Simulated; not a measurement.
# Y_Sn (0) in a 56-atom cell of Sr2SnO4 (I4/mmm), part 2 of 2

Wanted: the geometry of Y_Sn at charge 0 in Sr2SnO4 (I4/mmm), and the states that it brings. We take a cell of 56 host atoms with 1 Sn taken out and 1 Y put in.

Plane-wave PAW DFT, PBEsol; relaxation and single points of a defect supercell.

So far: The starting structure; Relaxing the atoms, PBEsol.

### 3. Single point on the relaxed structure

Level of this step: plane-wave PAW DFT, PBEsol; single point of a neutral defect supercell on the structure relaxed with PBEsol.

This run also reports how far each state near the gap is spread, and the spin density at the nuclei.

The input, q0_M1.point/input.yaml:

```yaml
crystal:
  checkpoint: "../q0_M1.relax.run"
  host: checkpoint
basis:
  ecutwfc: 420
  xc_grid: 2
hamiltonian:
  xc: pbesol
kpoints:
  mp_grid: { grid: [1, 1, 1], shift: [0.25, 0.25, 0.25] }
magnetization:
  spin_polarized: true
  initial_magnetization: 1
  spin_locking: { lock_magnetization: hard }
scf:
  occupations: { method: fixed }
  max_iter: 100
output:
  forces: true
  eigenvalues: true
  charged_corrections:
    epsilon: [3.97, 3.97, 4.06]
    static_epsilon: [40.36, 40.36, 12.61]
    defect_position: [0.25, 0.75, 0.5]
  eigenstates: { localisation: true }
  populations: true
  efg: {}
  band_densities: [{ bands: [v1, v1] }, { bands: [c1, c1] }]
  write_density: true
  write_potential: true
  volumetric_format: npy
  elf: true
checkpoint:
  read: "../q0_M1.relax.run"
  write: "../q0_M1.point.run"
  compress: false
  write_wavefunctions: false
  write_every: 100000
```

Run with:

```bash
dft run input.yaml --threads 4 --pin off --max-ram 6594MiB --backend cpu --events-out ev --progress --plain --runs-dir out
```

Numbers of over 12 decimals in the logs are rounded to 6 here.

The program printed:

```text
[...]
crystal.checkpoint: the structure is that of <dir>, a `relax` run, at its step 8: its result, under pbesol at a charge of 0 e; 56 atoms read, 0 with a starting moment; crystal.structure_sha256 for this input is
Sr, Y, Sn: output.efg is read without spin–orbit coupling, which moves field gradients at and beside such atoms by some per cent and up to a factor of two; PAW files take it under magnetization.noncollinear and magnetization.spin_orbit
[...]
Crystal: 56 atoms, lattice volume = 825.109 Å³
Basis set: ecut = 420 eV, 16097 PW (Γ), exchange–correlation on 120×120×180 points (8 copies of the dense FFT grid, shifted against one another)
Bands: 287, of which v1, the nominal top of the filled ones, is band 231 counted from 1 (230 counted from 0)
Symmetry: 1 space group operations
[...]
k-points: 1
[...]
Stability of the state it starts from, as read at its close in the collinear treatment: not read negative (Ritz values of 1 − χ₀K, real part plus size of imaginary part, from 0.99 to 1.1, by its mixing steps under no symmetry); [...]
Starting moments: Σ|m| = 1 μB on 56 of 56 sites; this step starts from the density that it was given
[...]
SCF iter   1: F=—  HF=-119324.610993 eV  |F-HF|=—  |Δ(HF+E_count)|=         —  Δρ=3.42e-7 (↑2.79e-7 ↓3.42e-7)  dr2=3.26e-9  dr2_m=5.12e-11  M=1.000 μB ∫|m|=1.140 μB  β_m=0.30  ethr=2.24e-12  ⟨swp⟩=3.5  Hψ=1410  notcnv=0
[...]
SCF iter   2: F=-119324.610993 eV  HF=-119324.610993 eV  |F-HF|=1.15e-9  |Δ(HF+E_count)|=  7.28e-10  Δρ=2.46e-7 (↑2.02e-7 ↓2.46e-7)  dr2=1.66e-9  dr2_m=4.18e-11  M=1.000 μB ∫|m|=1.140 μB  ethr=1.00e-12  ⟨swp⟩=7.0  Hψ=2568  notcnv=0
SCF 1 converged in 2 iterations: F = -119324.610993 eV  dr2 = 1.66e-9
[...]
SCF converged after 2 iterations
[...]
Magnetization: 1.0000 μB (231.0000 up, 230.0000 down)
Absolute magnetization: 1.1395 μB (∫|ρ↑−ρ↓|, with the PAW one-centre terms)
[...]
Per-site moments (μB) at R_I (Å): [(-0.000538655, 0.988315), (-6.498228914604082e-5, 0.982267), (-0.000230876, 0.991132), [... 53 left out ...]
Free energy (F): -119324.610993 eV
[...]
Internal energy: -119324.610993 eV  (E = F + TS)
E sigma→0 (E₀):  -119324.610993 eV
Fermi energy:    8.222889 (↑ 8.160166, ↓ 8.222889) eV
[...]
--- Forces (eV/Å), atoms counted from 1 ---
  atom   1  Sr     0.00539026    -0.00023614     0.00159406
  atom   2  Sr     0.00004051    -0.00170692     0.00327562
  [... 9 atoms left out ...]
  atom  12  O      0.00428769     0.00335128     0.00025023
  [... 7 atoms left out ...]
  atom  20  Y      0.00018705    -0.00025720     0.00013598
  [... 1 atom left out ...]
  atom  22  O      0.00020057    -0.00145904    -0.00968801
  [... 1 atom left out ...]
  atom  24  O     -0.00135589     0.00209762     0.00939088
  [... 1 atom left out ...]
  atom  26  O     -0.00326033    -0.00011649    -0.00088387
  atom  27  O     -0.00434119    -0.00529258    -0.00053930
  [... 3 atoms left out ...]
  atom  31  Sr     0.00059532     0.00110510     0.00146487
  [... 13 atoms left out ...]
  atom  45  Sr    -0.00328724     0.00091315    -0.00114995
  [... 9 atoms left out ...]
  atom  55  O      0.00057175     0.00426761     0.00204862
  [... 1 atom left out ...]
  max |Σ_I F_I| component: 3.67e-6 eV/Å
--- PAW observables at the nuclei: V_zz in 10²¹ V/m², potentials from the cell's mean, atoms counted from 1 ---
  atom   1  Sr V_zz =    -7.934635   η = 0.7028   by run symmetry: allowed
            electrostatic potential = -5512.399915 V   contact ρ = 400381.870741 e/Å³   contact ρ_s (e/Å³): all electrons -0.087447, valence -0.086483
  [... 20 lines on atoms farther from the defect left out ...]
  atom  12  O  V_zz =    +3.472963   η = 0.2071   by run symmetry: allowed
[...]
atom  20  Y  V_zz =    +8.681550   η = 0.5283   by run symmetry: allowed
[...]
atom  22  O  V_zz =    +5.546101   η = 0.2633   by run symmetry: allowed
[...]
atom  24  O  V_zz =    +5.535670   η = 0.2622   by run symmetry: allowed
[...]
atom  26  O  V_zz =    +3.475239   η = 0.2069   by run symmetry: allowed
[...]
atom  27  O  V_zz =    +3.752355   η = 0.8229   by run symmetry: allowed
[...]
atom  31  Sr V_zz =    -6.091672   η = 0.2587   by run symmetry: allowed
[...]
atom  45  Sr V_zz =    -7.938253   η = 0.7039   by run symmetry: allowed
[...]
atom  55  O  V_zz =    +3.756784   η = 0.8198   by run symmetry: allowed
[...]
--- Band table (eV) ---
[...]
--- Löwdin populations: 56 sites ---
  site symbol       q [e]    m [muB]
     0     Sr      8.2568    -0.0013
     1     Sr      8.2606    -0.0003
  [... 9 atoms left out ...]
    11      O      6.9083     0.0193
  [... 7 atoms left out ...]
    19      Y     10.3114    -0.0141
  [... 1 atom left out ...]
    21      O      7.0008     0.2550
  [... 1 atom left out ...]
    23      O      7.0008     0.2550
  [... 1 atom left out ...]
    25      O      6.9084     0.0193
    26      O      6.9087     0.0612
  [... 3 atoms left out ...]
    30     Sr      8.2601    -0.0014
  [... 13 atoms left out ...]
    44     Sr      8.2568    -0.0013
  [... 9 atoms left out ...]
    54      O      6.9088     0.0609
  [... 1 atom left out ...]
  spilling = 0.012235 (of n_electrons = 461.000000)
--- Band densities, each state counted as filled ---
  window                                       electrons  max residual (eV)  cut levels
  bands: [v1, v1]                    1.000000 + 1.000000             6.8e-6           0
  bands: [c1, c1]                    1.000000 + 1.000000             9.4e-6           0
```

The job ended after 31 s (4 threads of Arm Neoverse V2, shared host; peak memory 2.4 GiB).

From eigenstates.tsv, first k-point; energies on the run's zero. The participation number counts the atoms that a state is spread over, of 56; bands count from 0.

```csv
spin,band,energy (eV),occupation,participation,largest share on,share
down,224,8.106,1.00,30.2,O23,0.05
down,225,8.119,1.00,20.2,O54,0.09
down,226,8.144,1.00,14.9,O8,0.15
down,227,8.153,1.00,27.6,O8,0.06
down,228,8.195,1.00,19.1,O52,0.12
down,229,8.223,1.00,16.9,O24,0.11
down,230,8.320,0.00,8.4,O22,0.22
down,231,12.124,0.00,27.1,Sn5,0.07
down,232,12.780,0.00,24.0,Sn34,0.12
down,233,13.518,0.00,42.0,Sr2,0.03
down,234,13.669,0.00,43.8,Sr17,0.03
up,225,8.085,1.00,27.1,O54,0.05
up,226,8.092,1.00,24.5,O50,0.07
up,227,8.111,1.00,17.5,O8,0.13
up,228,8.118,1.00,28.9,O51,0.05
up,229,8.155,1.00,23.7,O9,0.07
up,230,8.160,1.00,15.9,O41,0.11
up,231,12.116,0.00,27.1,Sn5,0.07
up,232,12.770,0.00,24.0,Sn34,0.12
up,233,13.516,0.00,42.0,Sr2,0.03
up,234,13.665,0.00,44.0,Sr17,0.03
up,235,13.743,0.00,31.8,Sn5,0.08
```

Under PBEsol at one point at (¼, ¼, ¼), the highest filled state is spin down, spread over 17 of 56 atoms, and the lowest empty one, 0.10 eV above it, is spin down, spread over 8 of 56 atoms.

Valence electrons by atom (Löwdin), nearest atoms first, with the excess over far atoms of the same element, which can also hold differences between inequivalent host sites (the log counts sites from 0):

```csv
atom,distance from the centre (Å),electrons,excess
Y20,0.00,10.311,-
O26,2.12,6.908,-0.148
O12,2.12,6.908,-0.148
O55,2.16,6.909,-0.147
O27,2.17,6.909,-0.147
O24,2.22,7.001,-0.055
O22,2.22,7.001,-0.055
Sr45,3.38,8.257,-0.004
```

The largest moments in the atoms' spheres: O22 0.23, O24 0.23, O50 0.08, O52 0.07, O27 0.05, O55 0.05 μB.

Isotropic hyperfine couplings from the contact spin densities (Fermi contact term with core polarisation, no dipolar part), the largest:

| atom | isotope | distance from the centre (Å) | contact spin density (e/Å³) | A (MHz) |
| --- | --- | --- | --- | --- |
| Sn48 | 119Sn | 4.06 | -0.325 | 80.8 |
| Sn6 | 119Sn | 4.06 | -0.104 | 25.7 |
| Sn19 | 119Sn | 6.88 | -0.0721 | 17.9 |
| Sn33 | 119Sn | 6.87 | -0.0719 | 17.9 |
| Sn5 | 119Sn | 6.89 | -0.0717 | 17.8 |
| Sn47 | 119Sn | 6.88 | -0.0717 | 17.8 |
| Sn34 | 119Sn | 5.74 | -0.0523 | 13.0 |
| Y20 | 89Y | 0.00 | -0.296 | 9.7 |
| O24 | 17O | 2.22 | 0.0806 | -7.2 |
| O22 | 17O | 2.22 | 0.0805 | -7.2 |

Spin density in the ac plane at fractional y = 0.750, through the centre, with atoms of Sr and Y and O and Sn within 0.45 Å of it.

Values in e/Å³, 13 rows by 16 columns, each cell a mean:
```
0.01 0.00 0.00 0.00 0.00 0.00 0.00 0.00 0.00 0.00 0.00 0.00 0.00 0.00 0.00 0.01
0.00 0.00 0.00 0.00 0.00 0.00 0.00 0.00 0.00 0.00 0.00 0.00 0.00 0.00 0.00 0.00
0.00 0.00 0.00 0.00 0.00 0.00 0.00 0.00 0.00 0.00 0.00 0.00 0.00 0.00 0.00 0.00
0.00 0.01 0.13 0.14 0.01 0.00 0.00 0.00 0.00 0.00 0.00 0.01 0.02 0.01 0.01 0.00
0.00 0.00 0.07 0.27 0.08 0.00 0.00 0.00 0.00 0.00 0.00 0.03 0.07 0.08 0.02 0.00
0.00 0.00 0.00 0.01 0.01 0.00 0.00 0.01 0.04 0.01 0.00 0.00 0.00 0.00 0.00 0.00
0.03 0.00 0.00 0.01 0.01 0.00 0.00 0.02 0.03 0.00 0.00 0.00 0.00 0.00 0.00 0.02
0.02 0.00 0.00 0.00 0.02 0.01 0.00 0.00 0.00 0.00 0.00 0.00 0.00 0.00 0.00 0.03
0.00 0.00 0.00 0.03 0.24 0.22 0.02 0.00 0.00 0.01 0.07 0.07 0.06 0.01 0.00 0.00
0.00 0.00 0.00 0.00 0.04 0.11 0.03 0.00 0.00 0.00 0.00 0.00 0.01 0.00 0.00 0.00
0.00 0.00 0.00 0.00 0.00 0.00 0.00 0.00 0.00 0.00 0.00 0.00 0.00 0.00 0.00 0.00
0.00 0.00 0.00 0.00 0.00 0.00 0.00 0.00 0.00 0.00 0.00 0.00 0.00 0.00 0.00 0.00
0.00 0.00 0.00 0.00 0.00 0.00 0.00 0.01 0.01 0.00 0.00 0.00 0.00 0.00 0.00 0.00
```
Columns run along a (8.1 Å), rows up along c (12.5 Å). Atoms in or near the plane, at fractional coordinates: Sr at (0.23, 0.14), Sr at (0.26, 0.86), Y at (0.25, 0.50), O at (0.30, 0.33), O at (0.19, 0.67), O at (0.00, 0.97), O at (0.99, 0.47), Sr at (0.76, 0.15), Sr at (0.74, 0.85), Sn at (0.75, 0.50), O at (0.70, 0.34), O at (0.80, 0.66), O at (0.50, 0.03), O at (0.51, 0.53).

Valence density in the ac plane at fractional y = 0.750, through the centre, with atoms of Sr and Y and O and Sn within 0.45 Å of it. It is the smooth field of the valence electrons, not physical close to the nuclei.

Ten steps, logarithmic in the rise over the least value, from '_' (0 e/Å³) to '@' (12 e/Å³), each cell a mean:
```
%%##==::..........::==++==--..________..::++%%
**++--::::====--::............::--==--::::==**
::::..--++******==::______..--++******==::..::
____..--++******++::______..--********++::____
______::==++**++--..________::==****++--..____
______..::----::..____________..::--::::..____
__..::==**++==::______________..::==++==--..__
__..==##%%%%++::..____________::==##%%##++::__
__..--++##**==::..____....____..==**####==::__
____..::------::....--====--....--====--::..__
::....::==****==----++####++----++**++--::..::
++==--==**####**==--++####++==**%%@@%%**--==++
%%**--==**####**==::--====----++%%@@%%++==**##
**==::::--====--::..........::--======::--==**
::::......--======::..____..--++++++--......::
______..::++##%%**==..__..::++##%%##==::______
________::++##%%**--..____..==**##**==..______
________..--====--::________::------::..______
______::--==--::..__________..::--====::..____
____::==******++--__________::==******++--..__
____::++**++****--..______..::++********--..__
____..==++**++==::::--==--::::--++**++==::..__
::::....::--::::::==**####++::..::::::......::
**++--..________..==##%%##++::..________::==**
```
Columns run along a (8.1 Å), rows up along c (12.5 Å). Atoms in or near the plane, at fractional coordinates: Sr at (0.23, 0.14), Sr at (0.26, 0.86), Y at (0.25, 0.50), O at (0.30, 0.33), O at (0.19, 0.67), O at (0.00, 0.97), O at (0.99, 0.47), Sr at (0.76, 0.15), Sr at (0.74, 0.85), Sn at (0.75, 0.50), O at (0.70, 0.34), O at (0.80, 0.66), O at (0.50, 0.03), O at (0.51, 0.53).

ELF in the ac plane at fractional y = 0.750, through the centre, with atoms of Sr and Y and O and Sn within 0.45 Å of it. It is the smooth field of the valence electrons, not physical close to the nuclei.

Ten even steps from '_' (0.01) to '@' (0.85), each cell a mean:
```
++%%@@==____..__..++%%%%%%##--________..**@@##
@@@@**::--##%%##--..::--::....==##%%**::--%%@@
##==..==@@%%**@@@@--________++@@%%##@@%%::::++
..__..##@@++::##@@==________##@@++..##@@++____
______--##%%@@@@%%::________==@@@@%%@@##::____
__..::::::----::..____________::----::....____
__--##%%%%%%##==::____________--++##%%%%##==..
__==%%@@++##@@##--__________..**@@%%**%%@@**..
__--%%@@%%%%%%++..__::----..__--##%%##%%%%++..
__..--====----..__--##%%%%**::..--++****==..__
==::__::**%%%%##::==@@%%%%@@++::::....::..::==
@@%%::++@@####@@**--@@%%%%%%==..______..--##%%
##@@====@@%%%%@@++..**%%%%++::::______::==%%##
@@@@==..==**++==..__..::......::::::::..==%%@@
##++::__::==**####++..____::**%%%%##++::..==**
..____::**@@##**@@%%==__..**@@%%++%%%%++..__..
______--##@@%%##@@%%==__..++@@@@%%@@%%++::____
________::==**####++::____::++++++==--..______
______--++++==--..____________::++****++..____
____--@@@@##%%@@**__________==@@@@**%%@@**..__
____==@@##..++@@##....::::__==@@##::==@@##..__
____::##@@@@@@%%--::##%%%%==..++@@@@@@%%==____
++==::..==++==..::%%@@##%%@@==..::====::..--++
@@@@##--________==@@@@**##@@**..______..==%%@@
```
Columns run along a (8.1 Å), rows up along c (12.5 Å). Atoms in or near the plane, at fractional coordinates: Sr at (0.23, 0.14), Sr at (0.26, 0.86), Y at (0.25, 0.50), O at (0.30, 0.33), O at (0.19, 0.67), O at (0.00, 0.97), O at (0.99, 0.47), Sr at (0.76, 0.15), Sr at (0.74, 0.85), Sn at (0.75, 0.50), O at (0.70, 0.34), O at (0.80, 0.66), O at (0.50, 0.03), O at (0.51, 0.53).

### 4. Outcome

| Item | Value |
| --- | --- |
| charge | 0 |
| total moment | 1.00 μB, locked in the input |
| energy gained in the first finished relaxation of this state as set up | 2.27 eV, from the randomly displaced start |
| largest displacement from the ideal sites | 0.48 Å |
| neighbours of Y20 | O 2.12, O 2.12, O 2.17, O 2.17, O 2.22, O 2.22 Å |
| move of Y20 off its site | 0.00 Å |
| highest filled state at the first k-point | spin down, spread over 17 of 56 atoms |
| lowest empty state at the first k-point | 0.10 eV above it, spin down, spread over 8 of 56 atoms |
| largest moment in an atom's sphere | 0.23 μB on O22; 1 other comes within a tenth of that |
| largest contact hyperfine coupling | 81 MHz (119Sn, Sn48) |

**Reading.** At charge 0 the cell relaxes by 2.27 eV from its start (a figure that depends in part on that start) in its first finished relaxation; after the last one (PBEsol) atoms stand up to 0.48 Å from the ideal sites; at the first k-point the highest filled state is spread over 17 of 56 atoms and the lowest empty one lies 0.10 eV above it. The energy fell by 2.272 eV from the randomly displaced start; against the sites as typed, O27 ends farthest off, by 0.48 Å, once the mean shift is taken out. Limits: one k-point off the zone centre stands for the whole zone; the images are only 8.1 Å apart; PBEsol makes the gap too small and tends to spread out bound carriers; spin–orbit coupling, which can matter with heavy atoms, is left out.

[Logs are printed without paths, hosts, clocks, repeated set-up lines and the standing remarks that a program may print on its own settings, such as how far it seeks lower states.]

[Hosts, paths, dates, database ids (printed as entryN), source tags and the programs' standing remarks are cut or masked in the printed files.]

[A defect's name tells the site on which it was built; relaxed atoms can leave that site.]

[For some hosts the program warned that the k-mesh of the response run may be too coarse for force constants and the static dielectric constant; such warnings are not shown here.]
